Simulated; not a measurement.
# MgF2 (P4_2/mnm):H_i (bond centre, by F), thermodynamic levels from a 72-atom cell

Aim: at which Fermi levels does H_i (bond centre, by F) in MgF2 (P4_2/mnm) change its charge? The model is a cell of 72 host atoms with 1 H put in.

Main program and level: unnamed code; place-levels on PBEsol runs: charge-transition levels and formation energies with image-charge correction and potential alignment at the atomic sites; PAW set soft_1.

**1. The structure**

The cell holds 73 atoms: 24 Mg, 48 F and 1 H. Its edges and angles: a = 9.279 Å, b = 9.279 Å, c = 9.191 Å, α = 90.0°, β = 90.0°, γ = 90.0°. It derives from MgF2 (space group P4_2/mnm). Nearest the centre at fractional (0.326, 0.674, 0.500): H73 at 0.00 Å, Mg25 at 0.99 Å, F28 at 1.00 Å, F27 at 2.24 Å, F35 at 2.24 Å, F33 at 2.24 Å, F29 at 2.24 Å, Mg62 at 2.75 Å.

Screening for the image-charge correction: ε∞ = (2.03, 2.03, 2.06), ε0 = (5.73, 5.73, 4.84), from a response run on this crystal (DFPT, PBEsol) at that run's own cell.

The cell's shortest repeat is 9.2 Å.

**2. What was run first**

A transition level is the Fermi level at which two charge states cost the same, so each charge needs its own total energy, at its own relaxed structure.

Each atom starts 0.05 Å or so off its site in a random direction: a symmetric start keeps its symmetry, and would miss off-centre moves and Jahn–Teller distortions. Forces are taken at one point at (¼, ¼, ¼). The cell holds 1 electron more than the neutral one, with a uniform background that keeps it neutral on the whole.

The sampling was tested on the host first: at the k-points planned (1x1x1 shifted 0.25 0.25 0.25) its energy lies 0.000 eV an atom from the dense-mesh value, under the bound of 0.02 eV set for this test; that bounds the host's error, not the defect's.

One state's input; the others differ in charge, spin, start and seed, and in occupations where the table says so.

Input file qm1.relax/input.yaml:

```yaml
crystal:
  lattice:
    - [9.27873723, 0.0, 0.0]
    - [0.0, 9.27873723, 0.0]
    - [0.0, 0.0, 9.19092355]
  atoms:
    - { symbol: Mg, position: [0.25, 0.25, 0.16666667] }
    - { symbol: Mg, position: [0.0, 0.0, 0.0] }
[... 6 atom lines left out ...]
    - { symbol: F, position: [0.34826869, 0.34826869, 0.33333333] }
[... 2 atom lines left out ...]
    - { symbol: F, position: [0.09826869, 0.40173131, 0.5] }
[... 2 atom lines left out ...]
    - { symbol: F, position: [0.34826869, 0.34826869, 0.66666667] }
[... 3 atom lines left out ...]
    - { symbol: Mg, position: [0.25, 0.75, 0.16666667] }
[... 2 atom lines left out ...]
    - { symbol: F, position: [0.40173131, 0.59826869, 0.16666667] }
[... 2 atom lines left out ...]
    - { symbol: Mg, position: [0.25, 0.75, 0.5] }
[... 1 atom line left out ...]
    - { symbol: F, position: [0.34826869, 0.84826869, 0.33333333] }
    - { symbol: F, position: [0.40173131, 0.59826869, 0.5] }
    - { symbol: F, position: [0.15173131, 0.65173131, 0.33333333] }
    - { symbol: F, position: [0.09826869, 0.90173131, 0.5] }
    - { symbol: Mg, position: [0.25, 0.75, 0.83333333] }
[... 1 atom line left out ...]
    - { symbol: F, position: [0.34826869, 0.84826869, 0.66666667] }
    - { symbol: F, position: [0.40173131, 0.59826869, 0.83333333] }
    - { symbol: F, position: [0.15173131, 0.65173131, 0.66666667] }
[... 26 atom lines left out ...]
    - { symbol: Mg, position: [0.5, 0.5, 0.33333333] }
[... 2 atom lines left out ...]
    - { symbol: F, position: [0.65173131, 0.65173131, 0.33333333] }
    - { symbol: F, position: [0.59826869, 0.90173131, 0.5] }
[... 1 atom line left out ...]
    - { symbol: Mg, position: [0.5, 0.5, 0.66666667] }
[... 2 atom lines left out ...]
    - { symbol: F, position: [0.65173131, 0.65173131, 0.66666667] }
[... 1 atom line left out ...]
    - { symbol: H, position: [0.32573, 0.67427, 0.5] }
  host:
    repeats: [2, 2, 3]
    atoms:
      - { symbol: Mg, position: [0.5, 0.5, 0.5] }
      - { symbol: Mg, position: [0.0, 0.0, 0.0] }
      - { symbol: F, position: [0.69653738, 0.69653738, 0.0] }
      - { symbol: F, position: [0.80346262, 0.19653738, 0.5] }
      - { symbol: F, position: [0.30346262, 0.30346262, 0.0] }
      - { symbol: F, position: [0.19653738, 0.80346262, 0.5] }
total_charge: -1
basis:
  ecutwfc: 420
  xc_grid: 2
hamiltonian:
  xc: pbesol
  pseudopotentials: { kind: paw, paw: { folder: soft_1 }, xc_functional: pbe }
kpoints:
  mp_grid: { grid: [1, 1, 1], shift: [0.25, 0.25, 0.25] }
scf:
  occupations: { method: fixed }
  max_iter: 80
output:
  forces: true
  charged_corrections:
    epsilon: [2.03, 2.03, 2.06]
    static_epsilon: [5.73, 5.73, 4.84]
    defect_position: [0.32573, 0.67427, 0.5]
relax:
  f_tol: 0.02
  max_steps: 80
  random_displacement: { amplitude: 0.05, seed: 8555 }
checkpoint:
  write: "../qm1.relax.run"
  compress: false
  write_wavefunctions: true
  write_every: 100000
```

Command:

```bash
> dft run input.yaml --threads 4 --pin off --max-ram 7536MiB --backend cpu --events-out ev --progress --plain --runs-dir out
```

The relaxed structure is kept and the sampling changed to a 2×2×2 shifted mesh.

The run of this state that the levels use, under PBEsol:

Input file qm1.point/input.yaml:

```yaml
crystal:
  checkpoint: "../qm1.relax.run"
  host: checkpoint
total_charge: -1
basis:
  ecutwfc: 420
  xc_grid: 2
hamiltonian:
  xc: pbesol
  pseudopotentials: { kind: paw, paw: { folder: soft_1 }, xc_functional: pbe }
kpoints:
  mp_grid: { grid: [2, 2, 2], shift: [0.5, 0.5, 0.5] }
scf:
  occupations: { method: fermi_dirac, width: 0.01 }
  max_iter: 80
output:
  forces: true
  eigenvalues: true
  charged_corrections:
    epsilon: [2.03, 2.03, 2.06]
    static_epsilon: [5.73, 5.73, 4.84]
    defect_position: [0.32573, 0.67427, 0.5]
  eigenstates: { localisation: true }
  populations: true
  band_densities: [{ bands: [v1, v1] }, { bands: [c1, c1] }]
  write_density: true
  write_potential: true
  volumetric_format: npy
  elf: true
checkpoint:
  read: "../qm1.relax.run"
  write: "../qm1.point.run"
  compress: false
  write_wavefunctions: false
  write_every: 100000
```

Relaxations under PBEsol at one point at (¼, ¼, ¼); times on 4 threads of Arm Neoverse V1, shared host:

```csv
charge,moment (μB),occupations,outcome,steps,largest displacement against the far atoms (Å),time
−1,0,fixed,converged,15,1.75,3.2 min
0,1,fixed,converged,15,1.76,6.7 min
+1,0,fixed,converged,15,1.76,3.2 min
```

Single points under PBEsol at a 2×2×2 shifted mesh; times on 4 threads of Arm Neoverse V1, shared host:

```csv
charge,moment (μB),occupations,outcome,time
−1,0,fermi-dirac,converged,81 s
0,1,fermi-dirac,converged,2.9 min
+1,0,fermi-dirac,converged,83 s
```

Distances (Å) from H73 to the nearest atoms after relaxation with PBEsol:

```
charge  moment (μB)       1.       2.      3.       4.      5.      6.
    −1            0  Mg 2.00  Mg 2.20  F 2.21  Mg 2.21  F 2.28  F 2.35
     0            1   F 1.93   F 1.94  F 2.28   F 2.28  F 2.30  F 2.30
    +1            0   F 1.17   F 1.18  F 2.35   F 2.35  F 2.35  F 2.35
```

**3. Levels against the band edges, PBEsol**

A charged cell interacts with its images and the background, and its potential has another zero than the host's. place-levels removes the first by a point-charge model, screened by the static dielectric constant since the ions have relaxed around the charge, and the second by comparing potentials at atoms far from the defect.

The host is a run of the defect-free crystal in the same cutoffs, grids and k-points, so that basis and sampling errors cancel in part in the differences. Its band edges come from a run of the primitive cell that searches the zone for them. The host is run in a cell of 18 atoms on a matching mesh. Chemical potentials are energies per atom of H (H2 molecule), run with the same functional and cutoff.

Input file levels.point.yaml:

```yaml
host:
  run: host.point.run
  levels_from: { run: edges.point.run }
states: [qm1.point.run, q0_M1.point.run, qp1.point.run]
geometry_from:
  qm1.point.run: qm1.relax.run
  q0_M1.point.run: q0_M1.relax.run
  qp1.point.run: qp1.relax.run
  host.point.run: host.relax.run
chemical_potentials:
  H:
    energy: -15.609228
    dataset: "<sha256 of the dataset>"
epsilon: [2.03, 2.03, 2.06]
static_epsilon: [5.73, 5.73, 4.84]
vertical:
  - { from: qm1.point.run, to: qm1.point_neutral.run }
  - { from: qp1.point.run, to: qp1.point_neutral.run }
```

Command:

```bash
> dft place-levels levels.point.yaml -- --threads 4 --pin off --max-ram 7536MiB
```

Numbers of over 12 decimals in the logs are rounded to 6 here.

Log:

```text
[... repeated set-up lines and file paths are left out, and long positions are rounded to six places ...]
(+1/0) 5.446 eV above the valence edge, 1.442 eV under the conduction edge; not on the lower envelope
(0/-1) 4.824 eV above the valence edge, 2.064 eV under the conduction edge; not on the lower envelope
(+1/-1) 5.135 eV above the valence edge, 1.753 eV under the conduction edge: charges between them are lowest nowhere
formation energy of charge +1: -2.457 eV with the Fermi level at the valence edge
formation energy of charge 0: +2.989 eV with the Fermi level at the valence edge
formation energy of charge -1: +7.812 eV with the Fermi level at the valence edge
vertical -1 to 0: no energy, since no alignment is typed
  the change from vertical[0].from (qm1.point.run) to vertical[0].to (qm1.point_neutral.run): by its potential at epsilon [2.03, 2.03, 2.06] it stands at 0.446 0.755 0.604, with an rms radius of about 1.6 Å (1.0 1.0 0.8 Å across the planes of the cell's [...]
vertical +1 to 0: no energy, since no alignment is typed
  the change from vertical[1].from (qp1.point.run) to vertical[1].to (qp1.point_neutral.run): by its potential at epsilon [2.03, 2.03, 2.06] it stands at 0.497 0.748 0.500, with an rms radius of about 5.4 Å (3.0 3.5 2.8 Å across the planes of the cell's [...]
  edges by pbesol of host.levels_from (edges.point.run), its mesh sampled to repeats of 27.57 Å (the valence edge +0.099 eV and the conduction edge -0.585 eV from those of the host's own run), gap 6.887 eV; the host is sampled to repeats of 26.12 Å
  the defect's cells are sampled to repeats of 26.12 Å, like sampling
  charge +1: -84451.0434 eV with its correction of +0.404 eV, at epsilon [5.73, 5.73, 4.84], aligned at sites: -0.0033 eV, mean over 36 atomic sites at or beyond 4.60 Å from the defect at [0.3257, 0.6743, 0.5000], with +0.001309 for the charge's moments and [...]
  charge 0: +0.000 eV for its dipole among its images, +0.000 omitted
  charge -1: -84436.3641 eV with its correction of +0.284 eV, at epsilon [5.73, 5.73, 4.84], aligned at sites: +0.1227 eV, mean over 36 atomic sites at or beyond 4.60 Å from the defect at [0.3257, 0.6743, 0.5000], with -0.000683 for the charge's moments and [...]
  of states[2] (qp1.point.run): it parts from the run at its places by a charge that spreads by about 3.5 Å along one vector (1.6 Å or more is wide), by its potential at epsilon [2.03, 2.03, 2.06], taken for that of held ions (one typed too small widens it), [...]
  of states[1] (q0_M1.point.run): its displacements don't fall off away from the defect: farther atoms stand 0.017 Å off the host's places. [...]
  of states[0] (qm1.point.run): its displacements don't fall off away from the defect: farther atoms stand 0.046 Å off the host's places. [...]
  of vertical[0].from (qm1.point.run): its displacements don't fall off away from the defect: farther atoms stand 0.046 Å off the host's places. [...]
  of vertical[0].to (qm1.point_neutral.run): its displacements don't fall off away from the defect: farther atoms stand 0.046 Å off the host's places. [...]
  of vertical[1].from (qp1.point.run): its displacements don't fall off away from the defect: farther atoms stand 0.022 Å off the host's places. [...]
  of vertical[1].to (qp1.point_neutral.run): its displacements don't fall off away from the defect: farther atoms stand 0.022 Å off the host's places. [...]
```

Wall time 0.38 s (4 threads of Arm Neoverse V1, shared host).

Levels between the charges placed, in eV above the valence top:

```
        gap (eV)  (+1/0)  (0/−1)
PBEsol      6.89    5.45    4.82
```

Corrections by state:

| charge | moment (μB) | image terms and alignment (eV) | band filling (eV) | ε used | over the lowest of its charge, as the program ranks them, band filling apart (eV) |
| --- | --- | --- | --- | --- | --- |
| +1 | 0.0 | 0.404 | - | principal values (4.84, 5.73, 5.73) | 0.000 |
| 0 | 1.0 | 0.000 | - | - | 0.000 |
| −1 | 0.0 | 0.284 | - | principal values (4.84, 5.73, 5.73) | 0.000 |

The charged structures listed were also run neutral, and place-levels reads from each pair, by the potential or the spins, how wide the charge is by which they differ; that can be the carrier of either run.

```csv
charge,rms radius (Å),spread where it is widest against the cell (Å),wide from (Å),reading
+1,5.4,3.53,1.61,wide
−1,1.6,0.99,1.61,narrow
```

The neutral runs of these pairs need not share the spin of the lowest neutral state, and very wide values only mean spread over the cell.

From the program's caveats on the states, each cut to its opening words:

- charge +1: it parts from the run at its places by a charge that spreads by about 3.5 Å along one vector (1.6 Å or more is wide), by its potential at epsilon [2.03, 2.03, [...]
- charge +1: its displacements don't fall off away from the defect: farther atoms stand 0.022 Å off the host's places
- charge 0 (1 μB): its displacements don't fall off away from the defect: farther atoms stand 0.017 Å off the host's places
- charge 0 (1 μB): flagged: stability check not made
- charge −1: its displacements don't fall off away from the defect: farther atoms stand 0.046 Å off the host's places

Chemical potentials of the elements' reference phases, run alike. Formation energy by charge state (elemental references; gap 6.89 eV):

```
charge  at valence top (eV)  at conduction bottom (eV)  correction included (eV)
    +1                -2.46                       4.43                      0.40
     0                 2.99                       2.99                      0.00
    −1                 7.81                       0.92                      0.28
```

(Fermi level (eV), lowest formation energy (eV)): (0.00, -2.46), (0.63, -1.83), (1.25, -1.21), (1.88, -0.58), (2.50, 0.05), (3.13, 0.67), (3.76, 1.30), (4.38, 1.93), (5.01, 2.55), (5.64, 2.18), (6.26, 1.55), (6.89, 0.92)

**4. Effect of the sampling**

The relaxations' own energies give the levels at their sampling, for comparison.

Input file levels.relax_mesh.yaml:

```yaml
host:
  run: host.relax.run
  levels_from: { run: edges.relax.run }
states: [qm1.relax.run, q0_M1.relax.run, qp1.relax.run]
chemical_potentials:
  H:
    energy: -15.609228
    dataset: "<sha256 of the dataset>"
```

Command:

```bash
> dft place-levels levels.relax_mesh.yaml -- --threads 4 --pin off --max-ram 7536MiB
```

Log:

```text
[...]
formation energy of charge +1: -2.457 eV with the Fermi level at the valence edge
formation energy of charge 0: +2.989 eV with the Fermi level at the valence edge
formation energy of charge -1: +7.812 eV with the Fermi level at the valence edge
  edges by pbesol of host.levels_from (edges.relax.run), its mesh sampled to repeats of 27.57 Å (the valence edge +0.099 eV and the conduction edge -0.585 eV from those of the host's own run), gap 6.887 eV; the host is sampled to repeats of 13.06 Å
[... the lines on each state left out ...]
```

Wall time 0.14 s (4 threads).

Levels between neighbouring charges, in eV above the valence top:

|  | gap (eV) | (+1/0) | (0/−1) |
| --- | --- | --- | --- |
| one point at (¼, ¼, ¼) | 6.89 | 5.45 | 4.82 |
| a 2×2×2 shifted mesh | 6.89 | 5.45 | 4.82 |

Going from one point at (¼, ¼, ¼) to a 2×2×2 shifted mesh moves the levels that carry no band-filling term by up to 0.00 eV and formation energies against the elements by up to 0.00 eV.

**5. Outcome**

```yaml
gap_of_the_host: 6.89 eV (PBEsol)
level_plus_1_over_0: 5.45 eV above the valence top, not a change between lowest states
level_0_minus_1: 4.82 eV above the valence top, not a change between lowest states
level_plus_1_minus_1: 5.13 eV above the valence top
lowest_of_the_charges_placed_just_above_the_valence_top_0p02_ev: +1
lowest_of_the_charges_placed_just_below_the_conduction_bottom_0p02_ev: −1
lowest_formation_energy_at_mid_gap_of_the_charges_run_elemental_references: 0.99 eV
```

Of the charges placed (−1, 0 and +1), the lowest changes at 5.13 eV (+1/−1) above the valence top, in a gap of 6.89 eV. (+1/−1) passes over charge 0, which lies 0.31 eV above the two there; a lower structure or spin state of it, if missed, would change that. Charges above +1 and below −1 were not placed, so these runs say nothing of levels that involve them. States placed: +1 at 0 μB; 0 at 1 μB; −1 at 0 μB. Other spin states or structures, where not listed, weren't placed. At charge −1, 0 and +1 the atom put in ends up to 1.7 Å from its starting place, so the name tells the start alone and the levels can join different sites. H is taken at its element; compounds, which aren't counted here, bound the chemical potentials and would shift these formation energies. Going from one point at (¼, ¼, ¼) to a 2×2×2 shifted mesh moves the levels that carry no band-filling term by up to 0.00 eV and formation energies against the elements by up to 0.00 eV. What this leaves open: PBEsol makes the gap too small and tends to spread out bound carriers; where a gas molecule sets a chemical potential or the host's formation energy, its binding is uncorrected.

[Logs are printed without paths, hosts, clocks, repeated set-up lines and the standing remarks that a program may print on its own settings, such as how far it seeks lower states.]

[Hosts, paths, dates, database ids (printed as entryN), source tags and the programs' standing remarks are cut or masked in the printed files.]

[Where a table of states has a column of steps, it counts the stored structures, which are thinned; the runs took as many ionic steps or more.]

[A defect's name tells the site on which it was built; relaxed atoms can leave that site.]

[For some hosts the program warned that the k-mesh of the response run may be too coarse for force constants and the static dielectric constant; such warnings are not shown here.]
